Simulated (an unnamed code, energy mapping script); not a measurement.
# EuZn2As2: J from the energies of magnetic orders, part 2 of 3

Wanted: the magnetic order of EuZn2As2, its couplings and an estimate of its ordering temperature, by PBE+U (1.98 eV).

PBE with U = 1.98 eV on Eu f, ortho-atomic projectors; plane waves, U on orthogonalised atomic orbitals unless named otherwise, collinear spin, no spin–orbit coupling.

So far. Step 4 (Parallel start in cell A (10 atoms)): The run ends ferromagnetic.

## Step 5: Order 2: compensated +−, cell A of 10 atoms

This order reverses 4 of the 6 neighbours at 4.21 Å, 0 of the 2 neighbours at 7.09 Å and 8 of the 12 neighbours at 8.24 Å, counted for an average magnetic atom.

input.yaml

```yaml
crystal:
  lattice:
    - [-4.207007071, 0.0, 0.0]
    - [0.0, 0.0, -7.087597453]
    - [1.0e-09, -7.286749994, 0.0]
  atoms:
    - { symbol: Eu, position: [0.5, 0.0, 0.5], spin: 7.0 }
    - { symbol: Eu, position: [0.0, 0.0, 0.0], spin: -7.0 }
    - { symbol: Zn, position: [0.0, 0.63249327, 0.333333334] }
    - { symbol: Zn, position: [0.499999999, 0.63249327, 0.833333334] }
    - { symbol: Zn, position: [0.500000001, 0.36750673, 0.166666666] }
    - { symbol: Zn, position: [0.0, 0.36750673, 0.666666666] }
    - { symbol: As, position: [0.0, 0.26694687, 0.333333334] }
    - { symbol: As, position: [0.499999999, 0.26694687, 0.833333334] }
    - { symbol: As, position: [0.500000001, 0.73305313, 0.166666666] }
    - { symbol: As, position: [0.0, 0.73305313, 0.666666666] }
magnetization:
  spin_polarized: true
kpoints:
  mp_grid: { grid: [8, 5, 5] }
hamiltonian:
  xc: pbe
  hubbard:
    sites:
      - { species: Eu, l: f, u_eff: 1.98 }
      - { site: 0, l: f, u_eff: 1.98, starting_ns: [{ spin: up, occupation_matrix: eu1_major }, { spin: down, occupation_matrix: eu1_minor }] }
      - { site: 1, l: f, u_eff: 1.98, starting_ns: [{ spin: up, occupation_matrix: eu1_minor }, { spin: down, occupation_matrix: eu1_major }] }
    projectors: ortho-atomic
    occupation_matrices:
      eu1_major:
        matrix:
          - [0.989, 0.0, 0.0, 0.0, 0.0, 0.0, 0.003]
          - [0.0, 0.981, 0.0, 0.0, -0.008, 0.0, 0.0]
          - [0.0, 0.0, 0.981, -0.008, 0.0, 0.0, 0.0]
          - [0.0, 0.0, -0.008, 0.98, 0.0, 0.0, 0.0]
          - [0.0, -0.008, 0.0, 0.0, 0.98, 0.0, 0.0]
          - [0.0, 0.0, 0.0, 0.0, 0.0, 0.988, 0.0]
          - [0.003, 0.0, 0.0, 0.0, 0.0, 0.0, 0.979]
      eu1_minor:
        matrix:
          - [0.002, 0.0, 0.0, 0.0, 0.0, 0.0, -0.001]
          - [0.0, 0.002, 0.0, 0.0, 0.001, 0.0, 0.0]
          - [0.0, 0.0, 0.002, 0.001, 0.0, 0.0, 0.0]
          - [0.0, 0.0, 0.001, 0.004, 0.0, 0.0, 0.0]
          - [0.0, 0.001, 0.0, 0.0, 0.004, 0.0, 0.0]
          - [0.0, 0.0, 0.0, 0.0, 0.0, 0.001, 0.0]
          - [-0.001, 0.0, 0.0, 0.0, 0.0, 0.0, 0.003]
scf:
  occupations: { method: fermi_dirac, width: 0.1 }
output:
  eigenvalues: true
  write_density: true
  write_potential: true
  elf: true
  volumetric_format: npy
```

Launch:

```console
> dft run input.yaml --threads 4 --pin off --max-ram 8192MiB --backend cpu --events-out ev --progress --plain --runs-dir out
```

Numbers of over 12 decimals in the logs are rounded to 6 here.

The program printed:

```text
[...]
Crystal: 10 atoms, lattice volume = 217.273 Å³
Basis set: ecut = 420 eV, 4205 PW (Γ)
Bands: 94, of which v1, the nominal top of the filled ones, is band 71 counted from 1 (70 counted from 0)
Symmetry: 4 space group operations
[...]
k-points: 65 of 200
[...]
Starting moments: Σ|m| = 14 μB on 2 of 10 sites
Starting magnetic order: antiferromagnet; a translation exchanges its spin sublattices: spin-degenerate at every k-point
[...]
SCF iter   1: F=—  HF=-50239.071038 eV  |F-HF|=—  |Δ(HF+E_count)|=         —  Δρ=1.75e-1 (↑1.75e-1 ↓1.75e-1)  dr2=1.73e1  dr2_m=5.89e1  M=0.000 μB ∫|m|=14.870 μB  β_m=1.00  ethr=3.10e-3  ⟨swp⟩=6.0  Hψ=24526  notcnv=0  defer=10
[...]
spin=Collinear: Resta preconditioning applied to the charge; magnetization (m = ρ↑ − ρ↓) channel mixes plain (no charge-response kernel on spin).
SCF iter   2: F=—  HF=-50225.456909 eV  |F-HF|=—  |Δ(HF+E_count)|=    1.36e1  Δρ=2.83e-2 (↑2.83e-2 ↓2.83e-2)  dr2=4.79e0  dr2_m=1.06e0  M=0.000 μB ∫|m|=14.462 μB  β_m=1.00  ethr=3.10e-3  ⟨swp⟩=4.0  Hψ=19334  notcnv=0  defer=158
[...]
SCF iter  16: F=-50240.156696 eV  HF=-50240.156696 eV  |F-HF|=7.23e-9  |Δ(HF+E_count)|=   1.51e-8  Δρ=1.94e-6 (↑1.94e-6 ↓1.94e-6)  dr2=1.57e-8  dr2_m=3.56e-9  M=0.000 μB ∫|m|=14.145 μB  ethr=7.04e-11  ⟨swp⟩=2.0  Hψ=17175  notcnv=0
SCF 1 converged in 16 iterations: F = -50240.156696 eV  dr2 = 1.57e-8
[...]
SCF converged after 16 iterations
Magnetization: 0.0000 μB (71.0000 up, 71.0000 down)
Absolute magnetization: 14.1486 μB (∫|ρ↑−ρ↓|, with the PAW one-centre terms)
[...]
Per-site moments (μB) at R_I (Å): [(6.826184, 1.270028), (-6.826184, 1.270028), (0.00199128, 1.044172), (-0.00199128, 1.044172), (-0.00199128, 1.044172), (0.00199128, 1.044172), (-0.00443831, 1.044172), (0.00443831, 1.044172), (0.00443831, 1.044172), (-0.00443831, 1.044172)]
Free energy (F): -50240.156696 eV
[...]
Internal energy: -50240.112171 eV  (E = F + TS)
E sigma→0 (E₀):  -50240.134434 eV
Entropy (-TS):   -0.044525 eV (-4.453 meV/atom)
Fermi energy:    10.897748 eV
[...]
--- Specified on-site occupations, and those of the state reported ---
  electrons in the specified blocks: 13.7920 specified, 13.8209 found
[...]
--- Band table (eV; the first three rows and the last of 130) ---
  k-point 0 ↑: bands = [... 67 lower, 10.2982, 10.6742, 10.8063, 10.8231, 10.9579, 11.0239, 11.2908, 12.3483, ... 19 higher]
  k-point 1 ↑: bands = [... 67 lower, 10.3033, 10.3892, 10.5999, 10.6486, 11.0675, 11.5302, 11.8315, 12.6640, ... 19 higher]
  k-point 2 ↑: bands = [... 67 lower, 10.3020, 10.3045, 10.4571, 10.4708, 11.3477, 11.8338, 12.2837, 12.8420, ... 19 higher]
  k-point 64 ↓: bands = [... 67 lower, 10.2770, 10.2821, 10.3370, 10.3554, 11.7090, 11.7258, 12.7236, 12.7697, ... 19 higher]
Occupation matrices written to <dir>
```

Elapsed: 47 s, on 4 threads of Arm Neoverse V1, shared host; peak memory 2.2 GiB.

Spin moment in the sphere by atom:

```tsv
atom	spin moment in the sphere (μB)
Eu1	6.83
Eu2	-6.83
Zn3	0.00
Zn4	0.00
Zn5	0.00
Zn6	0.00
As7	0.00
As8	0.00
As9	0.00
As10	0.00
```

The run ends antiferromagnetic, 11.58 meV a magnetic atom above the parallel order of its cell (energies taken at zero occupation width, not the printed F).

Spin density in the bc plane at fractional x = 0.000, with atoms of Eu and Zn and As within 0.2 Å of it.

Values in units of 1e0 e/Å³, 11 rows by 16 columns, each cell a mean:
```
-5.6 -1.3 -0.1  0.0  0.0  0.0  0.0  0.0  0.0  0.0  0.0  0.0  0.0  0.0 -0.4 -3.6
-0.1 -0.1  0.0  0.0  0.0  0.0  0.0  0.0  0.0  0.0  0.0  0.0  0.0  0.0  0.0 -0.1
 0.0  0.0  0.0  0.0  0.0  0.0  0.0  0.0  0.0  0.0  0.0  0.0  0.0  0.0  0.0  0.0
 0.0  0.0  0.0  0.0  0.0  0.0  0.0  0.0  0.0  0.0  0.0  0.0  0.0  0.0  0.0  0.0
 0.0  0.0  0.0  0.0  0.0  0.0  0.0  0.0  0.0  0.0  0.0  0.0  0.0  0.0  0.0  0.0
 0.0  0.0  0.0  0.0  0.0  0.0  0.0  0.0  0.0  0.0  0.0  0.0  0.0  0.0  0.0  0.0
 0.0  0.0  0.0  0.0  0.0  0.0  0.0  0.0  0.0  0.0  0.0  0.0  0.0  0.0  0.0  0.0
 0.0  0.0  0.0  0.0  0.0  0.0  0.0  0.0  0.0  0.0  0.0  0.0  0.0  0.0  0.0  0.0
 0.0  0.0  0.0  0.0  0.0  0.0  0.0  0.0  0.0  0.0  0.0  0.0  0.0  0.0  0.0  0.0
-0.5 -0.2  0.0  0.0  0.0  0.0  0.0  0.0  0.0  0.0  0.0  0.0  0.0  0.0 -0.1 -0.3
-9.7 -2.1 -0.1  0.0  0.0  0.0  0.0  0.0  0.0  0.0  0.0  0.0  0.0  0.0 -0.6 -6.1
```
Columns run along b (7.1 Å), rows up along c (7.3 Å). Atoms in or near the plane, at fractional coordinates: Eu at (0.00, 0.00), Zn at (0.63, 0.33), Zn at (0.37, 0.67), As at (0.27, 0.33), As at (0.73, 0.67).

ELF in the bc plane at fractional x = 0.000, with atoms of Eu and Zn and As within 0.2 Å of it. It is the smooth field of the valence electrons, not physical close to the nuclei.

Ten even steps from '_' (0.00) to '@' (0.77), each cell a mean:
```
==@@@@==________________________..**@@##
@@@@**::__......________..::::....--%%@@
##++::__..::::::......::--++**++--::--**
....__..::::::::::::::==**##%%%%##++::..
______::::::::....::--**########%%%%**::
::....::::::______..--##%%**----##@@@@**
::....::::::______..--##%%==::::**@@@@##
::....::::::______..--##%%**--==##@@@@**
....::====--::::::::--**%%%%%%%%@@@@##==
..::++##%%##++==--::--==++##%%%%%%##++::
..==##@@@@%%%%%%**==::::::--==++**==::..
--##@@@@##****%%%%++::......::::--::....
==%%@@%%==::--##%%++::______..::::::....
==%%@@%%==::--**%%++::________::::::....
::**@@@@##++**####++::..____::::::..____
..::++%%%%%%####**==::::::::::::::..____
==--::==**####**==::....::::::::..__..--
@@%%==..::====--..____..........__::**%%
%%@@%%--__....__________________..++@@@@
__##@@==________________________..##@@==
```
Columns run along b (7.1 Å), rows up along c (7.3 Å). Atoms in or near the plane, at fractional coordinates: Eu at (0.00, 0.00), Zn at (0.63, 0.33), Zn at (0.37, 0.67), As at (0.27, 0.33), As at (0.73, 0.67).

## Step 6: Order 3: parallel, cell B of 10 atoms

The parallel order again, as the reference for this cell.

This run holds the same structure in another cell (b 7.088 → 7.287 Å, c 7.287 → 8.242 Å, α 90.0 → 116.2°, β 90.0 → 104.8°).

input.yaml

```yaml
crystal:
  lattice:
    - [-4.207007071, 0.0, 0.0]
    - [-1.0e-09, 7.286749994, 0.0]
    - [2.103503536, -3.643374997, -7.087597453]
  atoms:
    - { symbol: Eu, position: [0.0, 0.0, 0.0], spin: 7.0 }
    - { symbol: Eu, position: [0.5, 0.5, 0.0], spin: 7.0 }
    - { symbol: Zn, position: [0.316246634, 0.982913302, 0.63249327] }
    - { symbol: Zn, position: [0.816246635, 0.482913302, 0.63249327] }
    - { symbol: Zn, position: [0.683753366, 0.017086698, 0.36750673] }
    - { symbol: Zn, position: [0.183753365, 0.517086698, 0.36750673] }
    - { symbol: As, position: [0.133473434, 0.800140101, 0.26694687] }
    - { symbol: As, position: [0.633473435, 0.300140102, 0.26694687] }
    - { symbol: As, position: [0.866526565, 0.199859898, 0.73305313] }
    - { symbol: As, position: [0.366526565, 0.699859898, 0.73305313] }
magnetization:
  spin_polarized: true
kpoints:
  mp_grid: { grid: [8, 5, 8] }
hamiltonian:
  xc: pbe
  hubbard:
    sites:
      - { species: Eu, l: f, u_eff: 1.98 }
      - { site: 0, l: f, u_eff: 1.98, starting_ns: [{ spin: up, occupation_matrix: eu1_major }, { spin: down, occupation_matrix: eu1_minor }] }
      - { site: 1, l: f, u_eff: 1.98, starting_ns: [{ spin: up, occupation_matrix: eu1_major }, { spin: down, occupation_matrix: eu1_minor }] }
    projectors: ortho-atomic
    occupation_matrices:
      eu1_major:
        matrix:
          - [0.989, 0.0, 0.0, 0.0, 0.0, 0.0, 0.003]
          - [0.0, 0.981, 0.0, 0.0, -0.008, 0.0, 0.0]
          - [0.0, 0.0, 0.981, -0.008, 0.0, 0.0, 0.0]
          - [0.0, 0.0, -0.008, 0.98, 0.0, 0.0, 0.0]
          - [0.0, -0.008, 0.0, 0.0, 0.98, 0.0, 0.0]
          - [0.0, 0.0, 0.0, 0.0, 0.0, 0.988, 0.0]
          - [0.003, 0.0, 0.0, 0.0, 0.0, 0.0, 0.979]
      eu1_minor:
        matrix:
          - [0.002, 0.0, 0.0, 0.0, 0.0, 0.0, -0.001]
          - [0.0, 0.002, 0.0, 0.0, 0.001, 0.0, 0.0]
          - [0.0, 0.0, 0.002, 0.001, 0.0, 0.0, 0.0]
          - [0.0, 0.0, 0.001, 0.004, 0.0, 0.0, 0.0]
          - [0.0, 0.001, 0.0, 0.0, 0.004, 0.0, 0.0]
          - [0.0, 0.0, 0.0, 0.0, 0.0, 0.001, 0.0]
          - [-0.001, 0.0, 0.0, 0.0, 0.0, 0.0, 0.003]
scf:
  occupations: { method: fermi_dirac, width: 0.1 }
output:
  eigenvalues: true
```

The program printed:

```text
[...]
Crystal: 10 atoms, lattice volume = 217.273 Å³
Basis set: ecut = 420 eV, 4197 PW (Γ)
Bands: 94, of which v1, the nominal top of the filled ones, is band 71 counted from 1 (70 counted from 0)
Symmetry: 8 space group operations
[...]
k-points: 93 of 320
[...]
Starting moments: Σ|m| = 14 μB on 2 of 10 sites
[...]
k-point 1 ↑: bands = [... 67 lower, 10.1911, 10.1912, 10.2135, 10.2171, 10.2275, 10.2679, 10.3625, 10.4448, ... 19 higher]
  k-point 2 ↑: bands = [... 67 lower, 10.1929, 10.1930, 10.1963, 10.2172, 10.2188, 10.2679, 10.2829, 10.2956, ... 19 higher]
  k-point 92 ↓: bands = [... 67 lower, 12.7109, 13.0349, 13.4749, 13.6959, 14.3557, 14.8982, 15.3645, 15.9571, ... 19 higher]
Occupation matrices written to <dir>
[key lines of the parts left out:]
SCF converged after 20 iterations
Magnetization: 13.9564 μB (77.9782 up, 64.0218 down)
Free energy (F): -50240.179672 eV
Fermi energy:    10.883284 eV
```

It took 2.1 min on 4 threads; peak memory 3.1 GiB; 8.4 min of CPU time.

The run ends ferromagnetic. For each magnetic atom its energy differs from the parallel run of the first cell by -0.06 meV, an error that one common reference would have brought in.

## Step 7: Compensated +− start in cell B (10 atoms)

This order reverses 4 of the 6 neighbours at 4.21 Å, 2 of the 2 neighbours at 7.09 Å and 4 of the 12 neighbours at 8.24 Å, counted for an average magnetic atom.

input.yaml, as its differences from that of step 6:

```diff
@@ -7,3 +7,3 @@
     - { symbol: Eu, position: [0.0, 0.0, 0.0], spin: 7.0 }
-    - { symbol: Eu, position: [0.5, 0.5, 0.0], spin: 7.0 }
+    - { symbol: Eu, position: [0.5, 0.5, 0.0], spin: -7.0 }
     - { symbol: Zn, position: [0.316246634, 0.982913302, 0.63249327] }
@@ -26,3 +26,3 @@
       - { site: 0, l: f, u_eff: 1.98, starting_ns: [{ spin: up, occupation_matrix: eu1_major }, { spin: down, occupation_matrix: eu1_minor }] }
-      - { site: 1, l: f, u_eff: 1.98, starting_ns: [{ spin: up, occupation_matrix: eu1_major }, { spin: down, occupation_matrix: eu1_minor }] }
+      - { site: 1, l: f, u_eff: 1.98, starting_ns: [{ spin: up, occupation_matrix: eu1_minor }, { spin: down, occupation_matrix: eu1_major }] }
     projectors: ortho-atomic
```

The program printed:

```text
[...]
Crystal: 10 atoms, lattice volume = 217.273 Å³
Basis set: ecut = 420 eV, 4197 PW (Γ)
Bands: 94, of which v1, the nominal top of the filled ones, is band 71 counted from 1 (70 counted from 0)
Symmetry: 4 space group operations
[...]
k-points: 93 of 320
[...]
Starting moments: Σ|m| = 14 μB on 2 of 10 sites
[...]
k-point 1 ↑: bands = [... 67 lower, 10.3447, 10.4251, 10.7342, 10.7659, 10.9060, 11.2192, 11.7449, 12.3106, ... 19 higher]
  k-point 2 ↑: bands = [... 67 lower, 10.2925, 10.3203, 10.5878, 10.6159, 10.8322, 11.1294, 12.0632, 12.7043, ... 19 higher]
  k-point 92 ↓: bands = [... 67 lower, 10.2742, 10.2874, 10.3239, 10.3491, 11.2276, 11.3226, 12.5136, 12.6038, ... 19 higher]
Occupation matrices written to <dir>
[key lines of the parts left out:]
SCF converged after 18 iterations
Magnetization: 0.0000 μB (71.0000 up, 71.0000 down)
Free energy (F): -50240.156281 eV
Fermi energy:    10.897901 eV
```

Wall time 2 min (4 threads); peak memory 3.1 GiB.

The run ends antiferromagnetic, 11.80 meV a magnetic atom above the parallel order of its cell (energies taken at zero occupation width, not the printed F).

## Step 8: Run 5 (parallel; cell C, 10 atoms)

A new cell needs its own zero of energy.

This run holds the same structure in another cell (b 7.287 → 4.207 Å, c 8.242 → 14.175 Å, α 116.2 → 90.0°, β 104.8 → 90.0°, γ 90.0 → 120.0°).

input.yaml

```yaml
crystal:
  lattice:
    - [4.207007071, 0.0, 0.0]
    - [-2.103503536, 3.643374997, 0.0]
    - [0.0, 0.0, 14.175194906]
  atoms:
    - { symbol: Eu, position: [0.0, 0.0, 0.0], spin: 7.0 }
    - { symbol: Eu, position: [0.0, 0.0, 0.5], spin: 7.0 }
    - { symbol: Zn, position: [0.666666667, 0.333333333, 0.183753365] }
    - { symbol: Zn, position: [0.666666667, 0.333333333, 0.683753365] }
    - { symbol: Zn, position: [0.333333333, 0.666666667, 0.316246635] }
    - { symbol: Zn, position: [0.333333333, 0.666666667, 0.816246635] }
    - { symbol: As, position: [0.666666667, 0.333333333, 0.366526565] }
    - { symbol: As, position: [0.666666667, 0.333333333, 0.866526565] }
    - { symbol: As, position: [0.333333333, 0.666666667, 0.133473435] }
    - { symbol: As, position: [0.333333333, 0.666666667, 0.633473435] }
magnetization:
  spin_polarized: true
kpoints:
  mp_grid: { grid: [9, 9, 3] }
hamiltonian:
  xc: pbe
  hubbard:
    sites:
      - { species: Eu, l: f, u_eff: 1.98 }
      - { site: 0, l: f, u_eff: 1.98, starting_ns: [{ spin: up, occupation_matrix: eu1_major }, { spin: down, occupation_matrix: eu1_minor }] }
      - { site: 1, l: f, u_eff: 1.98, starting_ns: [{ spin: up, occupation_matrix: eu1_major }, { spin: down, occupation_matrix: eu1_minor }] }
    projectors: ortho-atomic
    occupation_matrices:
      eu1_major:
        matrix:
          - [0.989, 0.0, 0.0, 0.0, 0.0, 0.0, 0.003]
          - [0.0, 0.981, 0.0, 0.0, -0.008, 0.0, 0.0]
          - [0.0, 0.0, 0.981, -0.008, 0.0, 0.0, 0.0]
          - [0.0, 0.0, -0.008, 0.98, 0.0, 0.0, 0.0]
          - [0.0, -0.008, 0.0, 0.0, 0.98, 0.0, 0.0]
          - [0.0, 0.0, 0.0, 0.0, 0.0, 0.988, 0.0]
          - [0.003, 0.0, 0.0, 0.0, 0.0, 0.0, 0.979]
      eu1_minor:
        matrix:
          - [0.002, 0.0, 0.0, 0.0, 0.0, 0.0, -0.001]
          - [0.0, 0.002, 0.0, 0.0, 0.001, 0.0, 0.0]
          - [0.0, 0.0, 0.002, 0.001, 0.0, 0.0, 0.0]
          - [0.0, 0.0, 0.001, 0.004, 0.0, 0.0, 0.0]
          - [0.0, 0.001, 0.0, 0.0, 0.004, 0.0, 0.0]
          - [0.0, 0.0, 0.0, 0.0, 0.0, 0.001, 0.0]
          - [-0.001, 0.0, 0.0, 0.0, 0.0, 0.0, 0.003]
scf:
  occupations: { method: fermi_dirac, width: 0.1 }
output:
  eigenvalues: true
```

The program printed:

```text
[...]
Crystal: 10 atoms, lattice volume = 217.273 Å³
Basis set: ecut = 420 eV, 4193 PW (Γ)
Bands: 94, of which v1, the nominal top of the filled ones, is band 71 counted from 1 (70 counted from 0)
Symmetry: 24 space group operations
[...]
k-points: 31 of 243
[...]
Starting moments: Σ|m| = 14 μB on 2 of 10 sites
[...]
k-point 1 ↑: bands = [... 67 lower, 10.1863, 10.1888, 10.1888, 10.2511, 10.2622, 10.2622, 10.3623, 10.6410, ... 19 higher]
  k-point 2 ↑: bands = [... 67 lower, 10.1919, 10.1952, 10.1971, 10.2456, 10.2608, 10.2654, 10.2893, 10.4121, ... 19 higher]
  k-point 30 ↓: bands = [... 67 lower, 13.2917, 13.8702, 14.3856, 14.6600, 14.6600, 14.9841, 14.9841, 15.1679, ... 19 higher]
Occupation matrices written to <dir>
[key lines of the parts left out:]
SCF converged after 19 iterations
Magnetization: 13.9568 μB (77.9784 up, 64.0216 down)
Free energy (F): -50240.179565 eV
Fermi energy:    10.871231 eV
```

It took 42 s on 4 threads; peak memory 1.6 GiB; 2.7 min of CPU time.

The run ends ferromagnetic. For each magnetic atom its energy differs from the parallel run of the first cell by 0.52 meV, an error that one common reference would have brought in.

## Step 9: Order 6: compensated +−, cell C of 10 atoms

This order reverses 0 of the 6 neighbours at 4.21 Å, 2 of the 2 neighbours at 7.09 Å and 12 of the 12 neighbours at 8.24 Å, counted for an average magnetic atom.

input.yaml, as its differences from that of step 8:

```diff
@@ -7,3 +7,3 @@
     - { symbol: Eu, position: [0.0, 0.0, 0.0], spin: 7.0 }
-    - { symbol: Eu, position: [0.0, 0.0, 0.5], spin: 7.0 }
+    - { symbol: Eu, position: [0.0, 0.0, 0.5], spin: -7.0 }
     - { symbol: Zn, position: [0.666666667, 0.333333333, 0.183753365] }
@@ -26,3 +26,3 @@
       - { site: 0, l: f, u_eff: 1.98, starting_ns: [{ spin: up, occupation_matrix: eu1_major }, { spin: down, occupation_matrix: eu1_minor }] }
-      - { site: 1, l: f, u_eff: 1.98, starting_ns: [{ spin: up, occupation_matrix: eu1_major }, { spin: down, occupation_matrix: eu1_minor }] }
+      - { site: 1, l: f, u_eff: 1.98, starting_ns: [{ spin: up, occupation_matrix: eu1_minor }, { spin: down, occupation_matrix: eu1_major }] }
     projectors: ortho-atomic
```

The program printed:

```text
[...]
Crystal: 10 atoms, lattice volume = 217.273 Å³
Basis set: ecut = 420 eV, 4193 PW (Γ)
Bands: 94, of which v1, the nominal top of the filled ones, is band 71 counted from 1 (70 counted from 0)
Symmetry: 12 space group operations
[...]
k-points: 31 of 243
[...]
Starting moments: Σ|m| = 14 μB on 2 of 10 sites
[...]
k-point 1 ↑: bands = [... 67 lower, 10.2706, 10.3470, 10.7367, 10.7924, 10.7924, 10.9313, 11.8952, 12.1390, ... 19 higher]
  k-point 2 ↑: bands = [... 67 lower, 10.2749, 10.3648, 10.5442, 10.6431, 11.5719, 11.6183, 11.8791, 12.5407, ... 19 higher]
  k-point 30 ↓: bands = [... 67 lower, 10.1994, 10.2370, 10.2370, 10.2649, 12.6275, 12.6275, 13.1271, 13.1271, ... 19 higher]
Occupation matrices written to <dir>
[key lines of the parts left out:]
SCF converged after 18 iterations
Magnetization: 0.0000 μB (71.0000 up, 71.0000 down)
Free energy (F): -50240.176067 eV
Fermi energy:    10.871413 eV
```

Elapsed: 22 s, on 4 threads; peak memory 1.5 GiB.

The run ends antiferromagnetic, 2.11 meV a magnetic atom above the parallel order of its cell (energies taken at zero occupation width, not the printed F).

[end of part 2 of 3]

[Logs and program files are shortened in this print: banners, set-up blocks, solver, clock and traceback lines can be left out without a mark of their own.]

[Logs are printed without paths, hosts, clocks, repeated set-up lines and the standing remarks that a program may print on its own settings, such as how far it seeks lower states.]

[Hosts, paths, dates, database ids (printed as entryN), source tags and the programs' standing remarks are cut or masked in the printed files.]

[Where a cell is said to come from a database of computed structures, the database is the Materials Project.]
